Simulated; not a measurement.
**TiI2 (model structure): convergence and level of theory in optics**

Aim: to see which settings the spectrum of TiI2 (model structure) depends on, and what each costs. The cell was made here by substitution or stacking, whether or not such a phase is known.

Calculated with an electronic-structure code; DFT, PBE, plane-wave PAW, default files, scalar-relativistic, independent-particle optical response without local fields.

This is a report of a sequence of runs, with most program output left out.

**1. Set-up**

The cell holds 3 atoms: 2 I and 1 Ti. Its edges and angles: a = 3.939 Å, b = 3.939 Å, c = 30.847 Å, α = 90.0°, β = 90.0°, γ = 120.0°. All Br replaced by I in a single layer of TiBr2. Vacuum lies along c. The height across the vacuum is the one that the program set for its solve, not the one typed.

**2. Relaxation**

Spectra hang on bond lengths, so the cell is first brought to its minimum.

This step: DFT, PBE, plane-wave PAW, default files, scalar-relativistic, relaxation.

input.yaml reads:

```yaml
crystal:
  lattice:
    - [3.9392795, 0.0, 0.0]
    - [-1.96963975, 3.41151612, 0.0]
    - [0.0, 0.0, 19.246]
  atoms:
    - { symbol: I, position: [0.0, 0.0, 0.59153936] }
    - { symbol: I, position: [0.66666667, 0.33333333, 0.40846064] }
    - { symbol: Ti, position: [0.33333333, 0.66666667, 0.5] }
  periodic: [true, true, false]
kpoints:
  mp_grid: { grid: [7, 7, 1] }
scf:
  occupations: { method: fermi_dirac, width: 0.05 }
hamiltonian:
  xc: pbe
  pseudopotentials: { kind: paw }
output:
  forces: true
  stress: true
relax:
  f_tol: 0.02
  max_steps: 50
  cell: {}
```

Started as:

```
> dft run input.yaml --threads 4 --pin off --max-ram 8192MiB --backend cpu --events-out ev --progress --plain --runs-dir out
```

Run time: 3.8 s. Hardware: 4 threads of AMD EPYC 9R45, shared host; peak memory 0.79 GiB; 11 s of CPU time.

With the open boundary the program solves in a cell lengthened to 30.8 Å along the normal; volumes below are of that cell.

Relaxation path:

| step | energy less that of the first step (eV) | largest force component (eV/Å) | volume (Å³) |
| --- | --- | --- | --- |
| 1 | 0.0000 | 0.2176 | 414.55 |
| 2 | -0.0186 | 0.1532 | 405.67 |
| 3 | -0.0278 | 0.0303 | 398.82 |
| 4 | -0.0289 | 0.0001 | 395.48 |
| 5* | -0.0284 | 0.0002 | 395.48 |

Relaxation steps marked * repeat the geometry before them on a plane-wave basis chosen anew for their cell, so energy and pressure can jump there.

Forces are held to the 12 operations that the run works with; a distortion that breaks them can't arise in this run.

| cell as run | before | after | change |
| --- | --- | --- | --- |
| a (Å) | 3.939 | 3.848 | -2.3 % |
| b (Å) | 3.939 | 3.848 | -2.3 % |

The relaxed structure:

```
I Ti
1.0
     3.84758    0.00000    0.00000
    -1.92379    3.33210    0.00000
     0.00000    0.00000   30.84707
I Ti
2 1
Direct
  0.00000 0.00000 0.36916
  0.66667 0.33333 0.25475
  0.33333 0.66667 0.31196
```

The relaxation ends with a largest force component of 2.3e-4 eV/Å.

**3. Spectrum**

With the density converged, the vertical transitions are summed over the zone.

This step: DFT, PBE, plane-wave PAW, default files, scalar-relativistic, independent-particle optical response without local fields.

input.yaml reads:

```yaml
crystal:
  lattice:
    - [3.8475819738, 0.0, 0.0]
    - [-1.9237909869, 3.3321037324, 0.0]
    - [0.0, 0.0, 18.53]
  atoms:
    - { symbol: I, position: [0.0, 0.0, 0.5952303981] }
    - { symbol: I, position: [0.6666666667, 0.3333333333, 0.4047696019] }
    - { symbol: Ti, position: [0.3333333333, 0.6666666667, 0.5] }
kpoints:
  mp_grid: { grid: [9, 9, 1] }
scf:
  occupations: { method: fermi_dirac, width: 0.05 }
hamiltonian:
  xc: pbe
  pseudopotentials: { kind: paw }
output:
  optics:
    e_range: [0, 15]
    de: 0.05
    sigma: 0.2
    drude_damping: 0.1
    nscf_kmesh: { grid: [24, 24, 1] }
    bands: { spectra_wanted_up_to: 15 }
```

Run time: 29 s. Hardware: 4 threads; peak memory 2 GiB; 1.9 min of CPU time.

Read-outs, printed or worked out from the files:

```
strongest absorbance peak                           : 9.284 eV
peak absorbance                                     : 17.58 %
bands summed                                        : 90
spectra valid up to                                 : 20.78 eV
program's estimate of the k-sum error in Im epsilon : 0.03 %
electrons in the f-sum                              : 28.58
```

The absorbance of the free sheet, E ∥ x or y by photon energy; read off at these points:

| photon energy (eV) | absorbance of the free sheet, E ∥ x or y (%) |
| --- | --- |
| 0.500 | 4.23 |
| 0.750 | 1.34 |
| 1.000 | 0.999 |
| 1.250 | 1.24 |
| 1.500 | 1.02 |
| 1.750 | 0.703 |
| 2.000 | 0.737 |
| 2.250 | 0.811 |
| 2.500 | 0.848 |
| 2.750 | 0.774 |
| 3.000 | 0.592 |
| 3.250 | 0.755 |
| 3.500 | 2.81 |
| 3.750 | 5.13 |
| 4.000 | 6.17 |
| 4.250 | 7.51 |
| 4.500 | 12.2 |
| 4.700 | 14.2 |
| 4.750 | 14.0 |
| 5.000 | 11.3 |
| 5.250 | 10.2 |
| 5.500 | 9.11 |
| 5.750 | 7.49 |
| 6.000 | 7.71 |
| 6.250 | 10.2 |
| 6.300 | 10.4 |
| 6.500 | 9.29 |
| 6.750 | 9.98 |
| 7.000 | 14.7 |
| 7.250 | 15.4 |
| 7.500 | 14.6 |
| 7.750 | 15.0 |
| 8.000 | 16.6 |
| 8.250 | 14.5 |
| 8.500 | 13.4 |
| 8.750 | 13.8 |
| 9.000 | 14.3 |
| 9.250 | 17.5 |
| 9.300 | 17.6 |
| 9.500 | 14.7 |
| 9.750 | 12.0 |
| 10.000 | 12.6 |
| 10.250 | 11.2 |
| 10.500 | 11.3 |
| 10.750 | 11.5 |
| 11.000 | 9.22 |
| 11.250 | 7.72 |
| 11.500 | 7.61 |
| 11.750 | 7.36 |
| 12.000 | 6.43 |
| 12.250 | 5.99 |
| 12.500 | 5.60 |
| 12.750 | 5.30 |
| 13.000 | 4.93 |
| 13.250 | 4.60 |
| 13.500 | 4.22 |
| 13.750 | 3.98 |
| 14.000 | 3.71 |
| 14.250 | 3.59 |
| 14.500 | 3.76 |
| 14.750 | 3.99 |
| 15.000 | 4.06 |

**4. Sum at the mesh points, 22×22×1**

Without k·p interpolation the sum runs over the mesh points alone, as most programs do it; it is cheaper and noisier.

input.yaml: that of step 3 with these lines changed.

```diff
@@ -22,3 +22,4 @@
     drude_damping: 0.1
-    nscf_kmesh: { grid: [24, 24, 1] }
+    nscf_kmesh: { grid: [22, 22, 1] }
+    kdotp_interpolation: "off"
     bands: { spectra_wanted_up_to: 15 }
```

Run time: 9 s. Hardware: 4 threads; peak memory 1.4 GiB; 34 s of CPU time.

Read-outs, printed or worked out from the files:

| Item | Value |
| --- | --- |
| spectra valid up to | 20.88 eV |
| electrons in the f-sum | 28.61 |

The sum runs over mesh points 0.09 Å⁻¹ apart with no interpolation, so peaks are partly noise of the mesh, and the Drude plasma energy, a sum over the Fermi surface, isn't converged.

The runs together. The absorbance of the free sheet by photon energy; read off at these points:

| photon energy (eV) | base run (%) | sum at the mesh points, 22×22×1 (%) |
| --- | --- | --- |
| 0.500 | 4.23 | 4.22 |
| 0.750 | 1.34 | 1.30 |
| 1.000 | 0.999 | 0.975 |
| 1.250 | 1.24 | 1.22 |
| 1.500 | 1.02 | 1.01 |
| 1.750 | 0.703 | 0.695 |
| 2.000 | 0.737 | 0.733 |
| 2.250 | 0.811 | 0.796 |
| 2.500 | 0.848 | 0.870 |
| 2.750 | 0.774 | 0.763 |
| 3.000 | 0.592 | 0.570 |
| 3.250 | 0.755 | 0.770 |
| 3.500 | 2.81 | 2.81 |
| 3.750 | 5.13 | 5.13 |
| 4.000 | 6.17 | 6.17 |
| 4.250 | 7.51 | 7.50 |
| 4.500 | 12.2 | 12.2 |
| 4.700 | 14.2 | 14.2 |
| 4.750 | 14.0 | 14.0 |
| 5.000 | 11.3 | 11.2 |
| 5.250 | 10.2 | 10.2 |
| 5.500 | 9.11 | 9.03 |
| 5.750 | 7.49 | 7.53 |
| 6.000 | 7.71 | 7.71 |
| 6.250 | 10.2 | 10.3 |
| 6.300 | 10.4 | 10.5 |
| 6.500 | 9.29 | 9.09 |
| 6.750 | 9.98 | 10.2 |
| 7.000 | 14.7 | 14.6 |
| 7.250 | 15.4 | 15.6 |
| 7.500 | 14.6 | 14.3 |
| 7.750 | 15.0 | 15.2 |
| 8.000 | 16.6 | 16.7 |
| 8.050 | 16.6 | 16.7 |
| 8.250 | 14.5 | 14.2 |
| 8.500 | 13.4 | 13.9 |
| 8.750 | 13.8 | 13.4 |
| 9.000 | 14.3 | 14.3 |
| 9.250 | 17.5 | 17.8 |
| 9.300 | 17.6 | 17.8 |
| 9.500 | 14.7 | 14.3 |
| 9.750 | 12.0 | 12.2 |
| 10.000 | 12.6 | 12.5 |
| 10.250 | 11.2 | 11.3 |
| 10.500 | 11.3 | 11.6 |
| 10.750 | 11.5 | 10.9 |
| 11.000 | 9.22 | 9.60 |
| 11.250 | 7.72 | 7.69 |
| 11.500 | 7.61 | 7.56 |
| 11.750 | 7.36 | 7.36 |
| 12.000 | 6.43 | 6.33 |
| 12.250 | 5.99 | 6.14 |
| 12.500 | 5.60 | 5.58 |
| 12.750 | 5.30 | 5.29 |
| 13.000 | 4.93 | 4.81 |
| 13.250 | 4.60 | 4.65 |
| 13.500 | 4.22 | 4.40 |
| 13.750 | 3.98 | 3.79 |
| 14.000 | 3.71 | 3.65 |
| 14.250 | 3.59 | 3.74 |
| 14.500 | 3.76 | 3.77 |
| 14.750 | 3.99 | 3.92 |
| 15.000 | 4.06 | 4.01 |

**5. Norm-conserving files**

Against step 3, at the same geometry, the potentials and the cutoff change.

Another family of potentials for the same physics.

This step: DFT, PBE, plane waves, norm-conserving files, scalar-relativistic, independent-particle optical response without local fields.

input.yaml: that of step 4 with these lines changed.

```diff
@@ -15,3 +15,3 @@
   xc: pbe
-  pseudopotentials: { kind: paw }
+  pseudopotentials: { kind: nc }
 output:
@@ -22,4 +22,3 @@
     drude_damping: 0.1
-    nscf_kmesh: { grid: [22, 22, 1] }
-    kdotp_interpolation: "off"
+    nscf_kmesh: { grid: [24, 24, 1] }
     bands: { spectra_wanted_up_to: 15 }
```

The cutoff isn't typed and follows the default for these files.

The job ended after 1.8 min (4 threads; peak memory 4.4 GiB; 4.8 min of CPU time).

This step gave:

```
strongest absorbance peak : 9.286 eV
peak absorbance           : 17.93 %
bands summed              : 81
spectra valid up to       : 21.03 eV
electrons in the f-sum    : 22.26
```

The absorbance of the free sheet has structure finer than the step of the table below, so its rows give means over 0.5 eV, whole bins alone (the curve runs from 0.3 to 15 eV). Peaks (eV: height): base run 4.70: 14.2, 8.00: 16.6, 9.30: 17.6; norm-conserving files 4.70: 14.2, 8.00: 16.7, 9.30: 17.9.

The runs together. Table of absorbance of the free sheet by photon energy; means over each step:

| photon energy (eV) | base run (%) | norm-conserving files (%) |
| --- | --- | --- |
| 1.0 | 1.10 | 1.11 |
| 1.5 | 1.01 | 1.01 |
| 2.0 | 0.743 | 0.741 |
| 2.5 | 0.829 | 0.836 |
| 3.0 | 0.641 | 0.646 |
| 3.5 | 2.86 | 2.87 |
| 4.0 | 6.21 | 6.24 |
| 4.5 | 11.6 | 11.7 |
| 5.0 | 11.6 | 11.7 |
| 5.5 | 8.99 | 9.04 |
| 6.0 | 8.19 | 8.23 |
| 6.5 | 9.57 | 9.60 |
| 7.0 | 13.9 | 13.9 |
| 7.5 | 14.8 | 14.9 |
| 8.0 | 15.9 | 16.0 |
| 8.5 | 13.7 | 13.8 |
| 9.0 | 14.9 | 15.1 |
| 9.5 | 14.8 | 15.1 |
| 10.0 | 12.1 | 12.4 |
| 10.5 | 11.3 | 11.6 |
| 11.0 | 9.39 | 9.66 |
| 11.5 | 7.59 | 7.81 |
| 12.0 | 6.53 | 6.74 |
| 12.5 | 5.62 | 5.82 |
| 13.0 | 4.94 | 5.12 |
| 13.5 | 4.25 | 4.41 |
| 14.0 | 3.73 | 3.88 |
| 14.5 | 3.77 | 3.92 |

The strongest peak hardly moves (9.284 to 9.286 eV), at 3.7 times the base run's time.

**6. Summary of results**

```yaml
strongest_absorbance_peak: 9.28 eV
peak_absorbance: 17.6 %
```

What this shows: In the base run the highest peak of the absorbance, the carriers’ rise at the lowest energies apart, is 17.6 % of normally incident light, at 9.28 eV (E ∥ x, up to 15 eV). The carriers' damping of 0.1 eV is typed, not computed; it shapes the response at the lowest energies. The run has no spin polarisation; magnetic order or correlation, untested here, could change the spectrum. Spin-orbit coupling is left out although heavy atoms are present. In the base run the cell is 18.5 Å high, and the in-plane polarisability is (ε − 1) times that height over 4π; a run in another cell uses its own height. The Fermi-Dirac width of 0.05 eV acts as an electron temperature of 580 K in the carriers' term.

[Logs are printed without paths, hosts, clocks, repeated set-up lines and the standing remarks that a program may print on its own settings, such as how far it seeks lower states.]

[Hosts, paths, dates, database ids (printed as entryN), source tags and the programs' standing remarks are cut or masked in the printed files.]
